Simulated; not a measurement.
**TiO2 (I4_1/amd), small polaron or free electron**

Aim: find out whether an added electron stays on one Ti atom in TiO2 (I4_1/amd) by distorting the lattice there, how its energy compares with the band edge, and how the answer depends on the level of theory. The model is a cell of 108 host atoms.

Calculated with an electronic-structure code; plane-wave PAW DFT, PBE0 form with 0.15 exact exchange; relaxation of all atoms of a supercell at fixed charge in a uniform background.

## (1) Set-up

The cell holds 108 atoms: 36 Ti and 72 O. Cell: a = 11.306 Å, b = 11.306 Å, c = 10.944 Å, α = 110.1°, β = 110.1°, γ = 90.0°. It derives from TiO2 (space group I4_1/amd). Nearest the centre at fractional (0.667, 0.667, 0.500): Ti103 at 0.00 Å, O107 at 2.13 Å, O63 at 2.13 Å, O51 at 2.13 Å, O71 at 2.13 Å, O106 at 2.18 Å, O54 at 2.18 Å, Ti62 at 3.04 Å. The cell carries charge −1.

Known beforehand: the electronic dielectric constant, (6.85, 6.85, 6.28), and the static one, (61.30, 61.30, 29.32), from a response run on this crystal (DFPT, PBEsol) at that run's own cell.

The cell's shortest repeat is 10.9 Å.

The centre named in tables marks the trial (one Ti atom), and distances without another origin count from it. The distances above are those of the displaced start.

## (2) Relaxation with the electron, PBE0 (α = 0.15)

Semilocal functionals spread an added carrier through self-interaction, so the relaxation is made with exact exchange mixed in. Its share α is set to 1/ε∞ of the host. A carrier doesn't trap itself from the perfect lattice, where equivalent sites compete, so the atoms around the trial site start displaced and the spin starts there. The total moment is locked to that of one carrier.

Input file qm1_M1_trap.hrelax/input.yaml:

```yaml
crystal:
  lattice:
    - [0.0, -11.30637561, 0.0]
    - [11.30637561, 0.0, 0.0]
    - [-3.76879187, 3.76879187, 9.55830922]
  atoms:
    - { symbol: Ti, position: [0.0, 0.0, 0.0] }
    - { symbol: Ti, position: [0.25, 0.083333, 0.25] }
[... 12 atom lines left out ...]
    - { symbol: O, position: [0.319143, 0.48581, 0.45743] }
[... 2 atom lines left out ...]
    - { symbol: O, position: [0.26419, 0.597523, 0.29257] }
[... 8 atom lines left out ...]
    - { symbol: O, position: [0.319143, 0.819143, 0.45743] }
[... 3 atom lines left out ...]
    - { symbol: Ti, position: [0.0, 0.666667, 0.5] }
[... 2 atom lines left out ...]
    - { symbol: O, position: [0.069143, 0.73581, 0.70743] }
[... 7 atom lines left out ...]
    - { symbol: O, position: [0.597523, 0.26419, 0.29257] }
[... 4 atom lines left out ...]
    - { symbol: O, position: [0.51419, 0.01419, 0.54257] }
[... 2 atom lines left out ...]
    - { symbol: Ti, position: [0.583333, 0.416667, 0.25] }
    - { symbol: O, position: [0.650977, 0.467064, 0.452932] }
    - { symbol: O, position: [0.402477, 0.402477, 0.20743] }
    - { symbol: O, position: [0.51419, 0.347523, 0.04257] }
    - { symbol: O, position: [0.590548, 0.590548, 0.271645] }
[... 4 atom lines left out ...]
    - { symbol: O, position: [0.51419, 0.347523, 0.54257] }
    - { symbol: O, position: [0.597523, 0.597523, 0.79257] }
[... 1 atom line left out ...]
    - { symbol: Ti, position: [0.583333, 0.75, 0.25] }
    - { symbol: O, position: [0.650977, 0.834891, 0.452932] }
    - { symbol: O, position: [0.402477, 0.73581, 0.20743] }
    - { symbol: O, position: [0.51419, 0.680857, 0.04257] }
    - { symbol: O, position: [0.597523, 0.930857, 0.29257] }
    - { symbol: Ti, position: [0.333333, 0.666667, 0.5] }
    - { symbol: Ti, position: [0.583333, 0.75, 0.75] }
    - { symbol: O, position: [0.652477, 0.819143, 0.95743] }
    - { symbol: O, position: [0.402477, 0.73581, 0.70743] }
    - { symbol: O, position: [0.498443, 0.682356, 0.547068] }
    - { symbol: O, position: [0.597523, 0.930857, 0.79257] }
[... 6 atom lines left out ...]
    - { symbol: Ti, position: [0.666667, 0.0, 0.5] }
    - { symbol: Ti, position: [0.916667, 0.083333, 0.75] }
[... 1 atom line left out ...]
    - { symbol: O, position: [0.73581, 0.069143, 0.70743] }
    - { symbol: O, position: [0.847523, 0.01419, 0.54257] }
[... 3 atom lines left out ...]
    - { symbol: O, position: [0.98581, 0.48581, 0.45743] }
    - { symbol: O, position: [0.73581, 0.402477, 0.20743] }
[... 1 atom line left out ...]
    - { symbol: O, position: [0.930857, 0.597523, 0.29257] }
    - { symbol: Ti, position: [0.666667, 0.333333, 0.5] }
[... 2 atom lines left out ...]
    - { symbol: O, position: [0.73581, 0.402477, 0.70743] }
    - { symbol: O, position: [0.847523, 0.347523, 0.54257] }
    - { symbol: O, position: [0.930857, 0.597523, 0.79257] }
[... 1 atom line left out ...]
    - { symbol: Ti, position: [0.916667, 0.75, 0.25] }
    - { symbol: O, position: [0.98581, 0.819143, 0.45743] }
    - { symbol: O, position: [0.73581, 0.73581, 0.20743] }
[... 2 atom lines left out ...]
    - { symbol: Ti, position: [0.666667, 0.666667, 0.5], spin: 1.0 }
    - { symbol: Ti, position: [0.916667, 0.75, 0.75] }
    - { symbol: O, position: [0.98581, 0.819143, 0.95743] }
    - { symbol: O, position: [0.742785, 0.742785, 0.728355] }
    - { symbol: O, position: [0.86627, 0.682356, 0.547068] }
    - { symbol: O, position: [0.930857, 0.930857, 0.79257] }
  host:
    repeats: [3, 3, 2]
    atoms:
      - { symbol: Ti, position: [0.0, 0.0, 0.0] }
      - { symbol: Ti, position: [0.75, 0.25, 0.5] }
      - { symbol: O, position: [0.95743, 0.45743, 0.914861] }
      - { symbol: O, position: [0.20743, 0.20743, 0.414861] }
      - { symbol: O, position: [0.54257, 0.04257, 0.085139] }
      - { symbol: O, position: [0.79257, 0.79257, 0.585139] }
total_charge: -1
basis:
  ecutwfc: 420
  xc_grid: 2
hamiltonian:
  xc: { preset: pbe0, exx: 0.15 }
kpoints:
  mp_grid: { grid: [1, 1, 1] }
magnetization:
  spin_polarized: true
  initial_magnetization: 1
  spin_locking: { lock_magnetization: hard }
scf:
  occupations: { method: fixed }
  max_iter: 80
output:
  forces: true
  charged_corrections:
    epsilon: [6.85, 6.85, 6.28]
    static_epsilon: [61.3, 61.3, 29.32]
    defect_position: [0.666667, 0.666667, 0.5]
relax:
  f_tol: 0.03
  max_steps: 45
  random_displacement: { amplitude: 0.02, seed: 506 }
checkpoint:
  write: "../qm1_M1_trap.hrelax.run"
  compress: false
  write_wavefunctions: true
  write_every: 100000
```

On the command line:

```console
$ dft run input.yaml --threads 10 --pin off --max-ram 65945MiB --backend cuda --events-out ev --progress --plain --runs-dir out
```

Numbers of over 12 decimals in the logs are rounded to 6 here.

The log of the run:

```text
[... repeated set-up lines and file paths are left out, and long positions are rounded to six places ...]
Engine: dft, x86_64-unknown-linux-gnu
Pseudopotentials: kind: paw
Pseudopotential: Ti, paw, valence charge 12, recommended cutoff 420 eV (normal), Ti.paw
Pseudopotential: O, paw, valence charge 6, recommended cutoff 420 eV (normal), O.paw
Functional definition: unnamed
  parameter a_1 = 0.15
  exchange = (1 - a_1)*pbe_x + a_1*exact_x
  correlation = pbe_c
davidson cushion auto → on  (no smearing: the cushion is to keep the highest requested band from converging to the state above it; pin scf.eigensolver.cushion to override)
device memory: the entry about to start is reckoned to put 6.8 GiB on a device that reports 78.6 GiB free
GPU FFT provider: cuFFT
GPU libraries: cuBLAS 13.8.2, cuFFT 12.4.0, cuSOLVER 12.3.4
Crystal: 108 atoms, lattice volume = 1221.878 Å³
Basis set: ecut = 420 eV, 23913 PW (Γ), exchange–correlation on 160×160×150 points (8 copies of the dense FFT grid, shifted against one another)
Bands: 541, of which v1, the nominal top of the filled ones, is band 433 counted from 1 (432 counted from 0)
Symmetry: 1 space group operations
k-points: 1
Non-local potential: Ti, projectors of the file, l = 0: 3, l = 1: 2, l = 2: 3, l = 3: 1
Non-local potential: O, projectors of the file, l = 0: 2, l = 1: 2, l = 2: 1
PAW form: soft (Blöchl's): semilocal exchange-correlation on the pseudo side does not see the compensation charge
PAW frozen core: Ti, regenerated for the run's functional, and the local potential with it (the file was generated under x = pbe(κ = 0.804, μ = 0.219515), c = pbe(β = 0.066725))
PAW frozen core: O, regenerated for the run's functional, and the local potential with it (the file was generated under x = pbe(κ = 0.804, μ = 0.219515), c = pbe(β = 0.066725))
PAW one-centre angular grid: Ti, 590 points (default); XC on 64 Gauss nodes
PAW one-centre angular grid: O, 110 points (default); XC on 64 Gauss nodes
Initial density: superposition of atomic densities (chi_scale 0.1, normalization cell, long waves kept (reshape's long-wave potential 0.08 eV rms))
Starting moments: Σ|m| = 1 μB on 1 of 108 sites
Initial wavefunctions: pseudopotential atomic-orbital guess
GPU buffer pool allocated for 480000 grid points (all kernels)
GPU transforms: local potential and band sums: pruned to the plane-wave sphere, on 75×75×75
Functional: x = pbe(κ = 0.804, μ = 0.219515), c = pbe(β = 0.066725), warm-up for x = 0.85 pbe(κ = 0.804, μ = 0.219515) + 0.15 exact, c = pbe(β = 0.066725)
iter 1 solved again at ethr=6.33e-3 eV; its pass at ethr=1.00e-1 eV (dr2=5.47e1 eV) is discarded
SCF iter   1: F=—  HF=-130990.873191 eV  |F-HF|=—  |Δ(HF+E_count)|=         —  Δρ=3.25e-2 (↑3.25e-2 ↓3.24e-2)  dr2=5.40e1  dr2_m=1.71e-1  M=1.000 μB ∫|m|=1.185 μB  β_m=0.30  ethr=6.33e-3  ⟨swp⟩=3.0  Hψ=5752  notcnv=0
preconditioner: auto → none  [insulator: Δε(μ)=0.061 eV  Ē_g=9.928 eV  n_scr=362 (ndim 8)  ℏωp=25.5 eV  f_vac=0.000]
SCF iter   2: F=—  HF=-130982.051118 eV  |F-HF|=—  |Δ(HF+E_count)|=    8.82e0  Δρ=2.23e-2 (↑2.23e-2 ↓1.98e-2)  dr2=1.94e1  dr2_m=4.02e-1  M=1.000 μB ∫|m|=1.265 μB  β_m=0.34  ethr=6.24e-3  ⟨swp⟩=5.5  Hψ=2424  notcnv=0
SCF iter   3: F=—  HF=-130983.108436 eV  |F-HF|=—  |Δ(HF+E_count)|=    1.06e0  Δρ=2.12e-2 (↑2.12e-2 ↓1.58e-2)  dr2=2.88e1  dr2_m=2.12e-1  M=1.000 μB ∫|m|=1.605 μB  β_m=0.32  ethr=2.25e-3  ⟨swp⟩=3.5  Hψ=2607  notcnv=0
SCF iter   4: F=—  HF=-130983.012829 eV  |F-HF|=—  |Δ(HF+E_count)|=   9.56e-2  Δρ=1.70e-2 (↑1.70e-2 ↓9.44e-3)  dr2=1.39e1  dr2_m=3.46e-1  M=1.000 μB ∫|m|=1.203 μB  β_m=0.25  ethr=2.25e-3  ⟨swp⟩=4.0  Hψ=2453  notcnv=0
SCF iter   5: F=—  HF=-130981.553773 eV  |F-HF|=—  |Δ(HF+E_count)|=    1.46e0  Δρ=8.88e-3 (↑8.88e-3 ↓5.27e-3)  dr2=2.61e0  dr2_m=9.28e-2  M=1.000 μB ∫|m|=1.275 μB  β_m=0.55  ethr=1.61e-3  ⟨swp⟩=3.0  Hψ=2398  notcnv=0
SCF iter   6: F=—  HF=-130982.487238 eV  |F-HF|=—  |Δ(HF+E_count)|=   9.33e-1  Δρ=1.25e-2 (↑1.25e-2 ↓6.55e-3)  dr2=6.90e0  dr2_m=1.81e-1  M=1.000 μB ∫|m|=1.308 μB  β_m=0.39  ethr=3.02e-4  ⟨swp⟩=5.0  Hψ=2718  notcnv=0  recentre
SCF iter   7: F=—  HF=-130981.585820 eV  |F-HF|=—  |Δ(HF+E_count)|=   9.01e-1  Δρ=4.82e-3 (↑4.82e-3 ↓2.42e-3)  dr2=6.19e-1  dr2_m=5.06e-2  M=1.000 μB ∫|m|=1.275 μB  β_m=0.50  ethr=3.02e-4  ⟨swp⟩=4.0  Hψ=2574  notcnv=0
SCF iter   8: F=—  HF=-130981.657408 eV  |F-HF|=—  |Δ(HF+E_count)|=   7.16e-2  Δρ=3.37e-3 (↑3.37e-3 ↓2.18e-3)  dr2=5.80e-1  dr2_m=1.28e-2  M=1.000 μB ∫|m|=1.253 μB  β_m=0.43  ethr=7.16e-5  ⟨swp⟩=3.0  Hψ=2430  notcnv=0
SCF iter   9: F=—  HF=-130981.691322 eV  |F-HF|=—  |Δ(HF+E_count)|=   3.39e-2  Δρ=7.36e-3 (↑7.36e-3 ↓8.51e-4)  dr2=1.41e0  dr2_m=1.33e-1  M=1.000 μB ∫|m|=1.265 μB  β_m=0.35  ethr=6.70e-5  ⟨swp⟩=4.0  Hψ=2523  notcnv=0  recentre
SCF iter  10: F=—  HF=-130981.617882 eV  |F-HF|=—  |Δ(HF+E_count)|=   7.34e-2  Δρ=1.21e-3 (↑1.21e-3 ↓7.73e-4)  dr2=8.28e-2  dr2_m=1.87e-3  M=1.000 μB ∫|m|=1.254 μB  β_m=0.29  ethr=6.70e-5  ⟨swp⟩=4.0  Hψ=2438  notcnv=0
iter 11 solved again at ethr=2.40e-7 eV; its pass at ethr=9.57e-6 eV (dr2=2.08e-3 eV) is discarded
SCF iter  11: F=—  HF=-130981.611540 eV  |F-HF|=—  |Δ(HF+E_count)|=   6.34e-3  Δρ=2.87e-4 (↑2.87e-4 ↓2.25e-4)  dr2=1.98e-3  dr2_m=5.96e-5  M=1.000 μB ∫|m|=1.260 μB  β_m=0.42  ethr=2.40e-7  ⟨swp⟩=3.5  Hψ=5009  notcnv=0
SCF iter  12: F=—  HF=-130981.611514 eV  |F-HF|=—  |Δ(HF+E_count)|=   2.59e-5  Δρ=1.29e-4 (↑1.29e-4 ↓9.45e-5)  dr2=4.31e-4  dr2_m=1.86e-5  M=1.000 μB ∫|m|=1.263 μB  β_m=0.43  ethr=2.29e-7  ⟨swp⟩=3.5  Hψ=2562  notcnv=0
SCF iter  13: F=—  HF=-130981.611546 eV  |F-HF|=—  |Δ(HF+E_count)|=   3.18e-5  Δρ=8.40e-5 (↑8.40e-5 ↓6.79e-5)  dr2=3.78e-4  dr2_m=1.32e-5  M=1.000 μB ∫|m|=1.265 μB  β_m=0.36  ethr=4.99e-8  ⟨swp⟩=3.0  Hψ=2988  notcnv=0
SCF iter  14: F=—  HF=-130981.611508 eV  |F-HF|=—  |Δ(HF+E_count)|=   3.80e-5  Δρ=5.48e-5 (↑5.48e-5 ↓3.27e-5)  dr2=7.78e-5  dr2_m=1.09e-5  M=1.000 μB ∫|m|=1.265 μB  β_m=0.31  ethr=4.36e-8  ⟨swp⟩=3.0  Hψ=2405  notcnv=0
SCF iter  15: F=—  HF=-130981.611506 eV  |F-HF|=—  |Δ(HF+E_count)|=   1.92e-6  Δρ=5.00e-5 (↑5.00e-5 ↓1.36e-5)  dr2=4.06e-5  dr2_m=9.09e-6  M=1.000 μB ∫|m|=1.266 μB  β_m=0.34  ethr=8.99e-9  ⟨swp⟩=3.0  Hψ=2486  notcnv=0
SCF iter  16: F=—  HF=-130981.611510 eV  |F-HF|=—  |Δ(HF+E_count)|=   4.20e-6  Δρ=2.83e-5 (↑2.83e-5 ↓8.59e-6)  dr2=2.00e-5  dr2_m=2.47e-6  M=1.000 μB ∫|m|=1.266 μB  β_m=0.31  ethr=4.69e-9  ⟨swp⟩=3.5  Hψ=2464  notcnv=0
SCF iter  17: F=—  HF=-130981.611509 eV  |F-HF|=—  |Δ(HF+E_count)|=   9.10e-7  Δρ=1.85e-5 (↑1.85e-5 ↓5.74e-6)  dr2=1.35e-6  dr2_m=1.28e-6  M=1.000 μB ∫|m|=1.266 μB  β_m=0.54  ethr=2.31e-9  ⟨swp⟩=3.0  Hψ=2395  notcnv=0
[...]
SCF iter   6: F=—  HF=-130976.149736 eV  |F-HF|=—  |Δ(HF+E_count)|=   2.99e-7  Δρ=2.70e-5 (↑2.70e-5 ↓2.21e-5)  dr2=2.19e-5  dr2_m=1.51e-6  M=1.000 μB ∫|m|=1.543 μB  β_m=0.49  ethr=6.29e-9  ⟨swp⟩=4.5  Hψ=2921  notcnv=0
SCF iter   7: F=-130976.149731 eV  HF=-130976.149734 eV  |F-HF|=2.60e-6  |Δ(HF+E_count)|=   2.82e-6  Δρ=1.16e-5 (↑1.16e-5 ↓9.96e-6)  dr2=3.62e-6  dr2_m=6.45e-7  M=1.000 μB ∫|m|=1.543 μB  ethr=2.47e-9  ⟨swp⟩=4.5  Hψ=2664  notcnv=0
SCF 18 stopped early in 7 iterations: F = -130976.149731 eV  dr2 = 3.62e-6
  Residual-converged pass: ⟨swp⟩=3.0  Hψ=2928  notcnv=0  max |occ|·‖R‖ = 4.4e-6 eV (tolerance 6.7e-6 eV)  dr2=3.77e-6  dr2_m=6.53e-7  dr2_onsite=4.66e-7  max |Δocc| = 0.0e0
hybrid outer 1: dexx = +2.384e-1 eV, tail = 7.59e-4 eV
SCF iter   1: F=—  HF=-130976.143904 eV  |F-HF|=—  |Δ(HF+E_count)|=         —  Δρ=2.05e-5 (↑2.03e-5 ↓2.05e-5)  dr2=1.07e-5  dr2_m=2.95e-7  M=1.000 μB ∫|m|=1.543 μB  β_m=0.30  ethr=1.13e-7  ⟨swp⟩=3.5  Hψ=2951  notcnv=0
SCF iter   2: F=—  HF=-130976.143908 eV  |F-HF|=—  |Δ(HF+E_count)|=   4.11e-6  Δρ=1.65e-5 (↑1.65e-5 ↓1.61e-5)  dr2=5.20e-6  dr2_m=2.25e-7  M=1.000 μB ∫|m|=1.543 μB  β_m=0.53  ethr=1.19e-9  ⟨swp⟩=5.5  Hψ=2922  notcnv=0
SCF iter   3: F=—  HF=-130976.143907 eV  |F-HF|=—  |Δ(HF+E_count)|=   8.40e-7  Δρ=5.38e-6 (↑5.03e-6 ↓5.38e-6)  dr2=1.43e-6  dr2_m=4.81e-8  M=1.000 μB ∫|m|=1.543 μB  β_m=0.50  ethr=5.97e-10  ⟨swp⟩=6.0  Hψ=2817  notcnv=0
SCF iter   4: F=—  HF=-130976.143907 eV  |F-HF|=—  |Δ(HF+E_count)|=   1.91e-7  Δρ=2.67e-6 (↑2.67e-6 ↓2.18e-6)  dr2=4.25e-7  dr2_m=2.54e-8  M=1.000 μB ∫|m|=1.543 μB  β_m=0.46  ethr=1.60e-10  ⟨swp⟩=6.0  Hψ=2746  notcnv=0
SCF iter   5: F=—  HF=-130976.143907 eV  |F-HF|=—  |Δ(HF+E_count)|=   8.50e-8  Δρ=1.56e-6 (↑1.56e-6 ↓1.12e-6)  dr2=2.80e-8  dr2_m=1.42e-8  M=1.000 μB ∫|m|=1.543 μB  β_m=0.51  ethr=4.75e-11  ⟨swp⟩=7.0  Hψ=2555  notcnv=0
SCF iter   6: F=-130976.143907 eV  HF=-130976.143907 eV  |F-HF|=2.36e-9  |Δ(HF+E_count)|=   4.34e-9  Δρ=9.21e-7 (↑9.21e-7 ↓7.74e-7)  dr2=7.70e-9  dr2_m=6.63e-9  M=1.000 μB ∫|m|=1.543 μB  ethr=8.50e-12 (applied; sched 3.02e-12)  ⟨swp⟩=8.0  Hψ=2521  notcnv=0
SCF 19 converged in 6 iterations: F = -130976.143907 eV  dr2 = 7.70e-9
  Residual-converged pass: ⟨swp⟩=2.0  Hψ=2173  notcnv=0  max |occ|·‖R‖ = 1.4e-6 eV (tolerance 2.5e-6 eV)  dr2=7.75e-9  dr2_m=6.75e-9  dr2_onsite=2.94e-9  max |Δocc| = 0.0e0
hybrid outer 2: dexx = +6.998e-6 eV, tail = 5.33e-8 eV, Δε = 3.47e-4 eV (about 5.76e-6 eV left of the loop's levels), ΔF = 3.65e-2 eV/Å (tail 4.20e-3)
the filled states extend beyond the cell (their overlap across the Brillouin zone is 0.001, against 0 in a metal and nearly 1 for localised states). With one k-point a hybrid's gap, moments and forces can then be wrong. [...]
this state was not tested for a lower state beside it, because the functional holds exact exchange (a hybrid, or Hartree-Fock), whose exchange loop this test does not read (fock_operator); [...]
relax step   8: F+E_penalty+E_count = -130976.14390679 eV  Δ(F+E_penalty+E_count) = -5.042e-3 eV  max|allowed force component| = 2.685e-2 eV/Å  Δτ_max = 0.0120 Å  (13 SCF iters, accepted)
hybrid SCF converged: 2 outer / 13 inner (+0 warm-up), last move |dexx| = 7.00e-6 eV, tail = 5.33e-8 eV
Magnetization: 1.0000 μB (433.0000 up, 432.0000 down)
Absolute magnetization: 1.5333 μB (∫|ρ↑−ρ↓|, with the PAW one-centre terms)
Spin contamination: 0.0022 ħ² per cell (⟨S²⟩ above its minimum at these occupations)
Per-site moments (μB) at R_I (Å): [(0.022334, 0.793921), (0.022185, 0.793527), (-0.00335354, 0.793161), [... 105 left out ...]
Free energy (F): -130976.143907 eV
Harris-Foulkes:  -130976.143907 eV  (|F-HF|=2.36e-9)
Internal energy: -130976.143907 eV  (E = F + TS)
E sigma→0 (E₀):  -130976.143907 eV
Fermi energy:    9.542840 (↑ 9.542840, ↓ 6.448180) eV
--- Per-component energies (eV) ---
  E_band       = -9578.245497
  E_kinetic    = 22530.585725
  E_local      = -63937.275764  (includes V_loc(G=0)·N_el)
  E_nonlocal   = 3431.466684
  E_hartree    = 24759.502931
  E_xc         = -7683.191927
  E_vxc        = -9728.478158  (∫ρ·V_xc dr)
  E_exx        = -1913.096436  (= α·E_x^exact, valence–valence)
  E_paw        = -48273.270503  (= ΣΔE_a)
  E_vpaw       = -7567.536081  (= ΣTr[D̂ρ^β])
  E_aug_tail   = 0.179153  (compensation charges beyond the density's cutoff)
  E_ewald      = -59886.285182
  E_core_change = -4.758586  (= ΣΔE_core)
  E_smearing   = -0.000000  (= −TS)
  E_closure    = -0.000001  (closes the sum)
  E_deformation_potential = -17.373636  (in the stress; not in F)
  Σ components = -130976.143907   (vs F -130976.143907, Δ=1.46e-11)
--- Forces (eV/Å), atoms counted from 1 ---
  atom   1  Ti    -0.01343594    -0.00397197     0.00750270
  atom   2  Ti    -0.00337497     0.00739618     0.00239544
  [... 47 atoms left out ...]
  atom  50  Ti     0.00344735    -0.00162744     0.00257697
  atom  51  O      0.02684454     0.00119297     0.00484196
  [... 2 atoms left out ...]
  atom  54  O      0.00065145     0.00271147     0.02381592
  [... 7 atoms left out ...]
  atom  62  Ti     0.00082399    -0.00530010     0.00532616
  atom  63  O     -0.02254332    -0.00138407    -0.00040449
  [... 7 atoms left out ...]
  atom  71  O     -0.00290397    -0.02212382    -0.00421634
  [... 31 atoms left out ...]
  atom 103  Ti     0.00056960    -0.00154543    -0.00206679
  atom 104  Ti     0.01024779    -0.00023999    -0.00387462
  [... 1 atom left out ...]
  atom 106  O      0.00316728     0.00116587    -0.02044060
  atom 107  O     -0.00282532     0.02559902    -0.00618631
  [... 1 atom left out ...]
  max |Σ_I F_I| component: 8.39e-4 eV/Å
--- Charged-cell corrections in eV (Makov–Payne, q = -1.000 e, ε = [61.300, 61.300, 29.320]) ---
  F (periodic)     = -130976.143907  (uncorrected; the corrections below are reported, never added to it)
  E_corr1          = +0.039384  (monopole, q²α_M/2ε̄L, of the cell on which ε is isotropic)
  F Makov-Payne    = -130976.104523  (F + E_corr1; no measured alignment; for a localised charge, not one spread in a band: unchecked)
  no potential alignment in this run, which stands beside a crystal: run the host's input off dft write-host-input, and read the two finished runs by dft place-levels (neither reads a slab, a wire or a sheet, whose cell leaves a vacuum)
--- Band table (eV) ---
  k-point 0 ↑: bands = ["-52.3156", "-52.3042", "-52.3033", "-52.3030", [... 483 left out ...] "11.6753", "11.6757", "11.6763", "11.6832"]
  k-point 0 ↓: bands = ["-52.2813", "-52.2699", "-52.2690", "-52.2688", [... 483 left out ...] "11.7017", "11.7022", "11.7026", "11.7212"]
  guard bands above this table: 50 of the run's 541 bands. The solve was not asked for them (output.publish_guard_bands: true or output.eigenvalues: true publishes all)
--- Relaxed structure (8 steps of the walk, 6 accepted, 0 SCFs on fresh bases) ---
  F+E_penalty+E_count = -130976.14390679 eV   max|allowed force component| = 2.685e-2 eV/Å
  atoms:
    - { symbol: Ti, position: [0.000220, -3.962645873969362e-5, -7.929847433360809e-5] }
    - { symbol: Ti, position: [0.249754, 0.083500, 0.249858] }
    [... 47 atoms left out ...]
    - { symbol: Ti, position: [0.582875, 0.416770, 0.249577] }
    - { symbol: O, position: [0.652289, 0.485844, 0.457456] }
    [... 2 atoms left out ...]
    - { symbol: O, position: [0.597368, 0.597223, 0.291868] }
    [... 7 atoms left out ...]
    - { symbol: Ti, position: [0.582770, 0.750061, 0.249635] }
    - { symbol: O, position: [0.652202, 0.819191, 0.457542] }
    [... 7 atoms left out ...]
    - { symbol: O, position: [0.513877, 0.680921, 0.542186] }
    [... 31 atoms left out ...]
    - { symbol: Ti, position: [0.666710, 0.666325, 0.499869] }
    - { symbol: Ti, position: [0.916343, 0.750236, 0.750084] }
    [... 1 atom left out ...]
    - { symbol: O, position: [0.735851, 0.735747, 0.707771] }
    - { symbol: O, position: [0.847220, 0.680901, 0.542181] }
    [... 1 atom left out ...]
```

It took 80 s on 1 × NVIDIA H100 80GB HBM3 with 10 threads of AMD EPYC 7R13 (Zen 3), shared host; peak memory 2.8 GiB; 3.6 min of CPU time.

(Part 1 of 3 ends here.)

[Logs are printed without paths, hosts, clocks, repeated set-up lines and the standing remarks that a program may print on its own settings, such as how far it seeks lower states.]

[Hosts, paths, dates, database ids (printed as entryN), source tags and the programs' standing remarks are cut or masked in the printed files.]

[For some hosts the program warned that the k-mesh of the response run may be too coarse for force constants and the static dielectric constant; such warnings are not shown here.]
